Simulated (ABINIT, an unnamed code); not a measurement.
# Excitons of Li2HN (Imm2) on ever denser meshes, part 2 of 3

Aim: follow the lowest exciton of Li2HN (Imm2) as the mesh is refined.

ABINIT 10.8.3 and the unnamed code; LDA and many-body steps on it, plane waves. Known limits of the many-body steps: not at the basis limit; coarse k mesh; bindings not settled in the k mesh.

So far. Step 5 (Excitons): The lowest state lies at 3.653 eV, 0.910 eV under the direct gap. Step 6 (Triplet (no exchange term)): The lowest triplet lies at 3.602 eV; without spin-orbit coupling triplets are dark, so no spectrum is read.

## (7) Beyond Tamm-Dancoff

Level of this step: Bethe-Salpeter equation on LDA with a scissors shift, plane waves, norm-conserving pseudopotentials (ABINIT).

run.abi

```
acell 3*1.0 Angstrom
rprim 
  -1.773195000000 2.707375000000 1.727571000000
  1.773195000000 -2.707375000000 1.727571000000
  1.773195000000 2.707375000000 -1.727571000000
ntypat 3
znucl 3 1 7
natom 4
typat 1 1 2 3
xred 
  0.805913000000 0.522038000000 0.283875000000
  0.238163000000 0.522038000000 0.716125000000
  0.237489000000 0.237489000000 0.000000000000
  0.938435000000 0.938435000000 0.000000000000
pp_dirpath "pseudos"
pseudos "Li.upf, H.upf, N.upf"
ecut 36
ngkpt 4 4 4
nshiftk 1
shiftk 0 0 0
kptopt 1
chksymbreak 0
istwfk *1
occopt 1
irdwfk 1
optdriver 99
bs_calctype 1
mbpt_sciss 1.712 eV
bs_loband 4
nband 8
bs_exchange_term 1
bs_coulomb_term 11
bs_coupling 1
bs_algorithm 1
bs_freq_mesh 0 9 0.05 eV
zcut 0.15 eV
ecuteps 4
ecutwfn 18
inclvkb 2
irdscr 1
indata_prefix "in"
outdata_prefix "out"
tmpdata_prefix "tmp"
```

The run is started by

```
$ OMP_NUM_THREADS=1 mpirun -n 4 abinit run.abi > log
```

Numbers of over 12 decimals in the logs are rounded to 6 here.

Log:

```text
.Version 10.8.3 of ABINIT. v10.8.2 released Aug 2026.

 Symmetries : space group Im m 2 (# 44); Bravais oI (body-center ortho.)
[... echo of the input left out ...]
== DATASET  1 ==================================================================
-   mpi_nproc: 4, omp_nthreads: 1 (-1 if OMP is not activated)

--- !DatasetInfo
iteration_state: {dtset: 1, }
dimensions: {natom: 4, nkpt: 18, mband: 8, nsppol: 1, nspinor: 1, nspden: 1, mpw: 828, }
cutoff_energies: {ecut:  18.0, pawecutdg:  -1.0, }
electrons: {nelect:   1.20000000E+01, charge:   0.00000000E+00, occopt:   1.00000000E+00, tsmear:   1.00000000E-02, }

 Exciton: Calculation of dielectric properties by solving the Bethe-Salpeter equation
 in frequency domain and reciprocal space on a transitions basis set.
 Based on a program developed by L. Reining, V. Olevano, F. Sottile,
 S. Albrecht, and G. Onida. Incorporated in ABINIT by M. Giantomassi.

.Using double precision arithmetic ; gwpc =  8

[... cell and pseudopotentials left out ...]
--------------------------------------------------------------------------------

 ==== K-mesh for the wavefunctions ====
 Number of points in the irreducible wedge :    18
[... list of points left out ...]
 Together with  4 symmetry operations and time-reversal symmetry
 yields    64 points in the full Brillouin Zone.

 ==== Q-mesh for the screening function ====
 Number of points in the irreducible wedge :    18
[... list of points left out ...]
 Together with  4 symmetry operations and time-reversal symmetry
 yields    64 points in the full Brillouin Zone.

 vcoul_init : cutoff-mode = AUXILIARY_FUNCTION
 q-points for optical limit:   1
     1)      0.000010    0.000020    0.000030
 setmesh: FFT mesh size selected  =    15x   15x   15
[...]
q = (  0.876015  0.000000  0.000000) [r.l.u.]
 q = (  0.000000  0.744314  0.000000) [r.l.u.]
 q = (  0.000000  0.000000  0.892268) [r.l.u.]
 q = ( -0.533305  0.533305  0.533305) [r.l.u.]
 q = (  0.814268 -0.814268  0.814268) [r.l.u.]
 q = (  0.519583  0.519583 -0.519583) [r.l.u.]
 Number of electrons calculated from density =   11.9893; Expected =   12.0000
 average of density, n =  0.053555
 r_s =    1.6458
 omega_plasma =   22.3231 [eV]

. Writing resonant excitonic Hamiltonian on file out_BSR; file size=   0.00 [Gb].
. Writing coupling excitonic Hamiltonian on file out_BSC; file size=   0.00 [Gb].
. Direct diagonalization of the full excitonic Hamiltonian, Matrix size= 768
. Using LAPACK sequential version to solve FHv = ev with H positive definite.
 First excitonic eigenvalue:    3.65 [eV].
 Last  excitonic eigenvalue:   14.48 [eV].

 GW  direct gap       4.56  0.00 [eV]
 EXC direct gap       3.65  0.00 [eV]
 EXC binding energy   0.91  0.00 [eV]

 Excitonic eigenvalues up to the GW energy gap [eV]
385 (  3.65  0.00)
386 (  3.68  0.00)

 Macroscopic dielectric function:
 omega [eV] <KS_RPA_nlf>  <GW_RPA_nlf>  <BSE>
   0.0000   3.1063   0.0000   2.6297   0.0000   2.8991  -0.0000
   0.0500   3.1065   0.0011   2.6297   0.0004   2.8993   0.0008
   0.1000   3.1070   0.0022   2.6300   0.0009   2.8997   0.0016
[...]
0.4000   3.1180   0.0089   2.6343   0.0035   2.9078   0.0066
   0.4500   3.1211   0.0100   2.6356   0.0040   2.9102   0.0074

 Writing KS-RPA macroscopic dielectric function without local fields to file: out_RPA_NLF_MDF
 Writing GW-RPA macroscopic dielectric function without local fields to file: out_GW_NLF_MDF
 Writing EXC Macroscopic dielectric function to file: out_EXC_MDF

== END DATASET(S) ==============================================================
================================================================================

 -outvars: echo values of variables after computation  --------
           etotal      0.0000000000E+00
            nband           8
             nkpt          18
          spgroup          44
 [... the other variables as echoed above ...]

 Calculation completed.
```

Numbers from this step:

```yaml
direct_gap_of_the_transition_levels: 4.563 eV
transitions_in_the_window: 384
lowest_state: 3.65 eV
binding_of_the_lowest_state_below_the_direct_gap: 0.9133 eV
coulomb_term_of_one_mesh_cell: 0.9086 eV
```

The binding is 1.0 times the screened Coulomb term of one mesh cell (0.91 eV), so it is not shown settled.

The lowest state lies at 3.650 eV, 0.913 eV under the direct gap.

## (8) Dielectric constant by perturbation theory

This step: unnamed code; DFT, LDA, linear response to an electric field, plane waves, PAW.

The response to a uniform field gives ε∞, a yardstick for the screening that GW builds on its mesh.

input.yaml

```yaml
crystal:
  lattice:
    - [-1.773195, 2.707375, 1.727571]
    - [1.773195, -2.707375, 1.727571]
    - [1.773195, 2.707375, -1.727571]
  atoms:
    - { symbol: Li, position: [0.805913, 0.522038, 0.283875] }
    - { symbol: Li, position: [0.238163, 0.522038, 0.716125] }
    - { symbol: H, position: [0.237489, 0.237489, 0.0] }
    - { symbol: "N", position: [0.938435, 0.938435, 0.0] }
kpoints:
  mp_grid: { grid: [8, 8, 8] }
hamiltonian:
  xc: lda
scf:
  occupations: { method: fixed }
dielectric: {}
```

The run is started by

```
$ dft run input.yaml --threads 4 --pin off --max-ram 7372MiB --backend cpu --events-out ev --progress --plain --runs-dir out
```

Log:

```text
Engine: dft, aarch64-unknown-linux-gnu
Pseudopotentials: kind: paw
Pseudopotential: Li, paw, valence charge 3, recommended cutoff 420 eV (normal), Li.paw
Pseudopotential: H, paw, valence charge 1, recommended cutoff 420 eV (normal), H.paw
Pseudopotential: N, paw, valence charge 5, recommended cutoff 420 eV (normal), N.paw
Functional definition: SPW92
  exchange = slater_x
  correlation = pw_c
[...]
-0.00000    0.91511   -0.05820
[...]
site 2:
[...]
0.00000    0.00000   -0.26073
    site 3:
        -1.85847    0.00000   -0.00000
         0.00000   -2.05901    0.00000
        -0.00000    0.00000   -1.59477
  Z* charge neutrality: 8.815e-4 e pre-enforcement
  solved inside a basis spanned on kpoints, on 8×8×8 k-points, its susceptibility summed on 10×12×10: ε∞ is read to err by 1.0e-2, Z* by 8.8e-3 e (field_mesh: kpoints solves on kpoints); Z* is corrected for what the basis lacks
[key lines of the parts left out:]
SCF converged after 7 iterations
Free energy (F): -794.847221 eV
Fermi energy:    2.566991 eV
```

Run time: 18 s. Hardware: 4 threads; peak memory 0.58 GiB; 68 s of CPU time.

The field response gives a mean ε∞ of 3.67, which the model screening below takes as its input.

## (9) Model screening

This step: ABINIT 10.8.3; Bethe-Salpeter equation on LDA with a scissors shift, plane waves, norm-conserving pseudopotentials.

Changes to run.abi since step 7:

```diff
@@ -29,8 +29,8 @@
 bs_loband 4
-nband 8
+nband 9
 bs_exchange_term 1
-bs_coulomb_term 11
-bs_coupling 1
-bs_algorithm 1
-bs_freq_mesh 0 9 0.05 eV
+bs_coulomb_term 21
+bs_coupling 0
+bs_algorithm 2
+bs_freq_mesh 0 11 0.1 eV
 zcut 0.15 eV
@@ -39,3 +39,6 @@
 inclvkb 2
-irdscr 1
+mdf_epsinf 3.66
+irdden 1
+bs_haydock_niter 300
+bs_haydock_tol -0.02 0
 indata_prefix "in"
```

The run is started by

```
$ OMP_NUM_THREADS=1 mpirun -n 4 abinit run.abi > log
```

Log:

```text
.Version 10.8.3 of ABINIT. v10.8.2 released Aug 2026.

 Symmetries : space group Im m 2 (# 44); Bravais oI (body-center ortho.)
[... echo of the input left out ...]
== DATASET  1 ==================================================================
-   mpi_nproc: 4, omp_nthreads: 1 (-1 if OMP is not activated)

--- !DatasetInfo
iteration_state: {dtset: 1, }
dimensions: {natom: 4, nkpt: 18, mband: 9, nsppol: 1, nspinor: 1, nspden: 1, mpw: 828, }
cutoff_energies: {ecut:  18.0, pawecutdg:  -1.0, }
[...]
0.1000   3.4439   0.0023   2.9157   0.0009   3.2529   0.0017
   0.2000   3.4462   0.0046   2.9166   0.0019   3.2547   0.0034
[...]
0.8000   3.4934   0.0196   2.9358   0.0078   3.2898   0.0144
   0.9000   3.5074   0.0225   2.9413   0.0088   3.3000   0.0164

== END DATASET(S) ==============================================================
================================================================================

 -outvars: echo values of variables after computation  --------
           etotal      0.0000000000E+00
            nband           9
             nkpt          18
          spgroup          44
 [... the other variables as echoed above ...]

 Calculation completed.
```

Numbers from this step:

```yaml
direct_gap_of_the_transition_levels: 4.563 eV
transitions_in_the_window: 576
coulomb_term_of_one_mesh_cell: 0.8700 eV
```

The ε₂ has structure finer than the step of the table below, so its rows give means over 0.25 eV, whole bins alone (the curve runs from 0 to 10.9 eV). Peaks (eV: height): BSE 3.700: 2.54, 5.000: 5.12, 6.600: 5.83, 7.100: 3.70, 8.100: 4.79, 9.100: 4.83, 10.600: 2.75; no electron-hole interaction 4.600: 1.40, 6.000: 4.00, 7.500: 5.57, 8.900: 5.37, 9.600: 4.47, 10.400: 5.21; Kohn-Sham, no shift 2.900: 1.36, 4.300: 3.97, 5.700: 5.60, 7.200: 5.48, 7.900: 4.50, 8.700: 5.19, 9.700: 3.09.

Mean over the three Cartesian directions of q; broadening 0.15 eV; transition window only. Limits: finite bands, cutoff and mesh; coarse k mesh; exciton not shown settled in the k mesh. The ε₂ by photon energy; means over each step:

```tsv
photon energy (eV)	BSE	no electron-hole interaction	Kohn-Sham, no shift
0.25	0.00448	0.00242	0.00597
0.50	0.00912	0.00490	0.0122
0.75	0.0140	0.00745	0.0190
1.00	0.0193	0.0101	0.0267
1.25	0.0254	0.0130	0.0359
1.50	0.0323	0.0161	0.0476
1.75	0.0408	0.0196	0.0639
2.00	0.0516	0.0235	0.0898
2.25	0.0658	0.0281	0.141
2.50	0.0865	0.0334	0.296
2.75	0.120	0.0400	0.915
3.00	0.183	0.0484	0.908
3.25	0.351	0.0597	0.398
3.50	1.09	0.0762	0.393
3.75	2.01	0.104	0.710
4.00	0.862	0.161	1.74
4.25	0.590	0.352	3.42
4.50	0.991	1.03	2.88
4.75	2.58	0.806	3.04
5.00	4.59	0.385	2.95
5.25	3.47	0.419	3.31
5.50	2.71	0.817	4.10
5.75	2.53	1.99	5.01
6.00	2.53	3.49	3.13
6.25	3.78	2.81	2.72
6.50	5.31	3.09	2.49
6.75	3.88	2.88	3.43
7.00	3.34	3.51	4.44
7.25	3.27	4.24	4.80
7.50	3.36	4.87	2.82
7.75	3.19	2.97	3.36
8.00	4.13	2.67	3.92
8.25	3.53	2.52	3.88
8.50	2.82	3.66	4.57
8.75	3.52	4.54	4.89
9.00	4.07	4.60	3.08
9.25	3.94	2.68	2.29
9.50	2.93	3.58	2.46
9.75	2.54	3.83	2.89
10.00	1.77	3.99	2.11
10.25	1.93	4.71	1.90
10.50	2.51	4.72	1.55
10.75	2.25	2.82	1.40
```

## (10) Empty states on the mesh, 6×6×6 mesh, 22 bands

This step: DFT, LDA, plane waves, norm-conserving pseudopotentials.

run.abi

```
acell 3*1.0 Angstrom
rprim 
  -1.773195000000 2.707375000000 1.727571000000
  1.773195000000 -2.707375000000 1.727571000000
  1.773195000000 2.707375000000 -1.727571000000
ntypat 3
znucl 3 1 7
natom 4
typat 1 1 2 3
xred 
  0.805913000000 0.522038000000 0.283875000000
  0.238163000000 0.522038000000 0.716125000000
  0.237489000000 0.237489000000 0.000000000000
  0.938435000000 0.938435000000 0.000000000000
pp_dirpath "pseudos"
pseudos "Li.upf, H.upf, N.upf"
ecut 36
ngkpt 6 6 6
nshiftk 1
shiftk 0.11 0.21 0.31
kptopt 3
chksymbreak 0
iscf -2
irdden 1
istwfk *1
nband 22
nbdbuf 4
tolwfr 1e-09
nstep 60
prtvol 0
indata_prefix "in"
outdata_prefix "out"
tmpdata_prefix "tmp"
```

Log:

```text
.Version 10.8.3 of ABINIT. v10.8.2 released Aug 2026.

 Symmetries : space group Im m 2 (# 44); Bravais oI (body-center ortho.)
[... echo of the input left out ...]
== DATASET  1 ==================================================================
-   mpi_nproc: 4, omp_nthreads: 1 (-1 if OMP is not activated)

--- !DatasetInfo
iteration_state: {dtset: 1, }
dimensions: {natom: 4, nkpt: 216, mband: 22, nsppol: 1, nspinor: 1, nspden: 1, mpw: 2330, }
cutoff_energies: {ecut:  36.0, pawecutdg:  -1.0, }
[...]
-1.55216   -1.54611   -0.46752   -0.06652    0.03245    0.03917    0.15650    0.30508
   0.34124    0.36388    0.49091    0.53516    0.56580    0.61986    0.68854    0.77521
   0.80267    0.87319    0.92465    0.98465    1.15769    1.26012
 prteigrs : prtvol=0 or 1, do not print more k-points.

== END DATASET(S) ==============================================================
================================================================================

 -outvars: echo values of variables after computation  --------
            nband          22
             nkpt         216
          spgroup          44
 [... the other variables as echoed above ...]

 Calculation completed.
```

This step gave:

```yaml
gap: 3.042 eV
k_of_the_valence_top: 0.0183, 0.035, -0.115
k_of_the_conduction_bottom: -0.4817, -0.465, 0.385
least_direct_gap: 3.193 eV
k_points_computed: 216
lowest_point_of_the_top_converged_band_above_the_valence_top: 21.88 eV
```

On this mesh the gap is 3.042 eV.

## (11) Denser, shifted k mesh (6×6×6)

This step: Bethe-Salpeter equation on LDA with a scissors shift, plane waves, norm-conserving pseudopotentials.

Changes to run.abi since step 10:

```diff
@@ -22,10 +22,23 @@
 chksymbreak 0
-iscf -2
+istwfk *1
+occopt 1
+irdwfk 1
+optdriver 99
+bs_calctype 1
+mbpt_sciss 1.712 eV
+bs_loband 4
+nband 9
+bs_exchange_term 1
+bs_coulomb_term 21
+bs_coupling 0
+bs_algorithm 2
+bs_freq_mesh 0 11 0.1 eV
+zcut 0.15 eV
+ecuteps 3
+ecutwfn 18
+inclvkb 2
+mdf_epsinf 3.66
 irdden 1
-istwfk *1
-nband 22
-nbdbuf 4
-tolwfr 1e-09
-nstep 60
-prtvol 0
+bs_haydock_niter 300
+bs_haydock_tol -0.02 0
 indata_prefix "in"
```

Log:

```text
.Version 10.8.3 of ABINIT. v10.8.2 released Aug 2026.

 Symmetries : space group Im m 2 (# 44); Bravais oI (body-center ortho.)
[... echo of the input left out ...]
== DATASET  1 ==================================================================
-   mpi_nproc: 4, omp_nthreads: 1 (-1 if OMP is not activated)

--- !DatasetInfo
iteration_state: {dtset: 1, }
dimensions: {natom: 4, nkpt: 216, mband: 9, nsppol: 1, nspinor: 1, nspden: 1, mpw: 833, }
cutoff_energies: {ecut:  18.0, pawecutdg:  -1.0, }
[...]
0.1000   3.2890   0.0019   2.8118   0.0008   3.2621   0.0018
   0.2000   3.2908   0.0038   2.8127   0.0017   3.2639   0.0035
[...]
0.8000   3.3292   0.0158   2.8294   0.0068   3.2996   0.0147
   0.9000   3.3405   0.0180   2.8342   0.0077   3.3101   0.0167

== END DATASET(S) ==============================================================
================================================================================

 -outvars: echo values of variables after computation  --------
           etotal      0.0000000000E+00
            nband           9
             nkpt         216
          spgroup          44
 [... the other variables as echoed above ...]

 Calculation completed.
```

Numbers from this step:

- direct gap of the transition levels: 4.905 eV
- transitions in the window: 1944
- Coulomb term of one mesh cell: 0.5800 eV

The ε₂ has structure finer than the step of the table below, so its rows give means over 0.25 eV, whole bins alone (the curve runs from 0 to 10.9 eV). Peaks (eV: height): BSE 4.200: 3.91, 5.400: 5.29, 6.900: 5.70, 8.300: 4.55, 9.000: 3.85; no electron-hole interaction 7.500: 3.69, 9.700: 4.78; Kohn-Sham, no shift 5.800: 3.69, 8.000: 4.79, 8.600: 4.61.

Mean over the three Cartesian directions of q; broadening 0.15 eV; transition window only. Limits: finite bands, cutoff and mesh; exciton not shown settled in the k mesh. The ε₂ by photon energy; means over each step:

```tsv
photon energy (eV)	BSE	no electron-hole interaction	Kohn-Sham, no shift
0.25	0.00455	0.00214	0.00487
0.50	0.00925	0.00430	0.00992
0.75	0.0142	0.00652	0.0153
1.00	0.0195	0.00885	0.0212
1.25	0.0255	0.0113	0.0278
1.50	0.0323	0.0140	0.0357
1.75	0.0403	0.0169	0.0454
2.00	0.0500	0.0201	0.0580
2.25	0.0622	0.0238	0.0756
2.50	0.0783	0.0279	0.104
2.75	0.101	0.0328	0.160
3.00	0.134	0.0387	0.341
3.25	0.188	0.0460	0.691
3.50	0.296	0.0553	0.870
3.75	0.581	0.0678	0.834
4.00	1.79	0.0860	1.05
4.25	3.34	0.116	2.01
4.50	2.14	0.181	3.09
4.75	2.24	0.398	3.40
5.00	3.25	0.737	3.45
5.25	4.22	0.878	3.25
5.50	4.87	0.843	3.32
5.75	3.49	1.13	3.58
6.00	2.87	2.23	3.34
6.25	2.73	3.17	2.90
6.50	3.04	3.43	2.73
6.75	4.28	3.45	2.75
7.00	5.07	3.22	2.77
7.25	3.84	3.37	3.32
7.50	3.29	3.59	4.19
7.75	2.59	3.29	4.12
8.00	3.21	2.82	4.65
8.25	4.34	2.76	4.28
8.50	3.79	2.74	4.39
8.75	3.24	2.80	4.24
9.00	3.66	3.49	3.99
9.25	3.27	4.20	3.49
9.50	2.97	4.18	3.04
9.75	2.40	4.67	2.65
10.00	1.76	4.22	1.95
10.25	1.44	4.44	1.71
10.50	1.46	4.17	1.54
10.75	1.37	3.95	1.47
```

## (12) Empty states on the mesh, 8×8×8 mesh, 22 bands

This step: DFT, LDA, plane waves, norm-conserving pseudopotentials.

Changes to run.abi since step 11:

```diff
@@ -17,3 +17,3 @@
 ecut 36
-ngkpt 6 6 6
+ngkpt 8 8 8
 nshiftk 1
@@ -22,23 +22,10 @@
 chksymbreak 0
+iscf -2
+irdden 1
 istwfk *1
-occopt 1
-irdwfk 1
-optdriver 99
-bs_calctype 1
-mbpt_sciss 1.712 eV
-bs_loband 4
-nband 9
-bs_exchange_term 1
-bs_coulomb_term 21
-bs_coupling 0
-bs_algorithm 2
-bs_freq_mesh 0 11 0.1 eV
-zcut 0.15 eV
-ecuteps 3
-ecutwfn 18
-inclvkb 2
-mdf_epsinf 3.66
-irdden 1
-bs_haydock_niter 300
-bs_haydock_tol -0.02 0
+nband 22
+nbdbuf 4
+tolwfr 1e-09
+nstep 60
+prtvol 0
 indata_prefix "in"
```

Log:

```text
.Version 10.8.3 of ABINIT. v10.8.2 released Aug 2026.

 Symmetries : space group Im m 2 (# 44); Bravais oI (body-center ortho.)
[... echo of the input left out ...]
== DATASET  1 ==================================================================
-   mpi_nproc: 4, omp_nthreads: 1 (-1 if OMP is not activated)

--- !DatasetInfo
iteration_state: {dtset: 1, }
dimensions: {natom: 4, nkpt: 512, mband: 22, nsppol: 1, nspinor: 1, nspden: 1, mpw: 2329, }
cutoff_energies: {ecut:  36.0, pawecutdg:  -1.0, }
[...]
-1.55222   -1.54606   -0.46790   -0.06498    0.03639    0.04027    0.15264    0.30310
   0.34210    0.36099    0.49829    0.53830    0.56104    0.61476    0.67578    0.77763
   0.79816    0.87448    0.92701    0.98148    1.16772    1.26869
 prteigrs : prtvol=0 or 1, do not print more k-points.

== END DATASET(S) ==============================================================
================================================================================

 -outvars: echo values of variables after computation  --------
            nband          22
             nkpt         512
          spgroup          44
 [... the other variables as echoed above ...]

 Calculation completed.
```

Numbers from this step:

```
gap                                                           : 2.886 eV
k of the valence top                                          : 0.0138, 0.0263, -0.0862
k of the conduction bottom                                    : -0.4862, -0.4737, 0.4138
least direct gap                                              : 3.058 eV
k points computed                                             : 512
lowest point of the top converged band, above the valence top : 21.73 eV
```

On this mesh the gap is 2.886 eV.

(Continued in part 3 of 3.)

[Paths, hosts, dates, memory and timing lines, banners, echoed tables and standing remarks are left out of the program output.]

[Logs are printed without paths, hosts, clocks, repeated set-up lines and the standing remarks that a program may print on its own settings, such as how far it seeks lower states.]

[Runs of the session that timed out or met a known fault of the program may be left out.]

[Hosts, paths, dates, database ids (printed as entryN), source tags and the programs' standing remarks are cut or masked in the printed files.]

[G0W0 gaps are taken among the corrected bands and points alone; a level outside them can change the order at an edge.]

[Where the unnamed code stands beside ABINIT at settings called matched, ABINIT's density can come from a denser mesh and the files from another edition; pairs whose starting gaps differed by over 0.03 eV were left out, so agreement reads better than it is.]
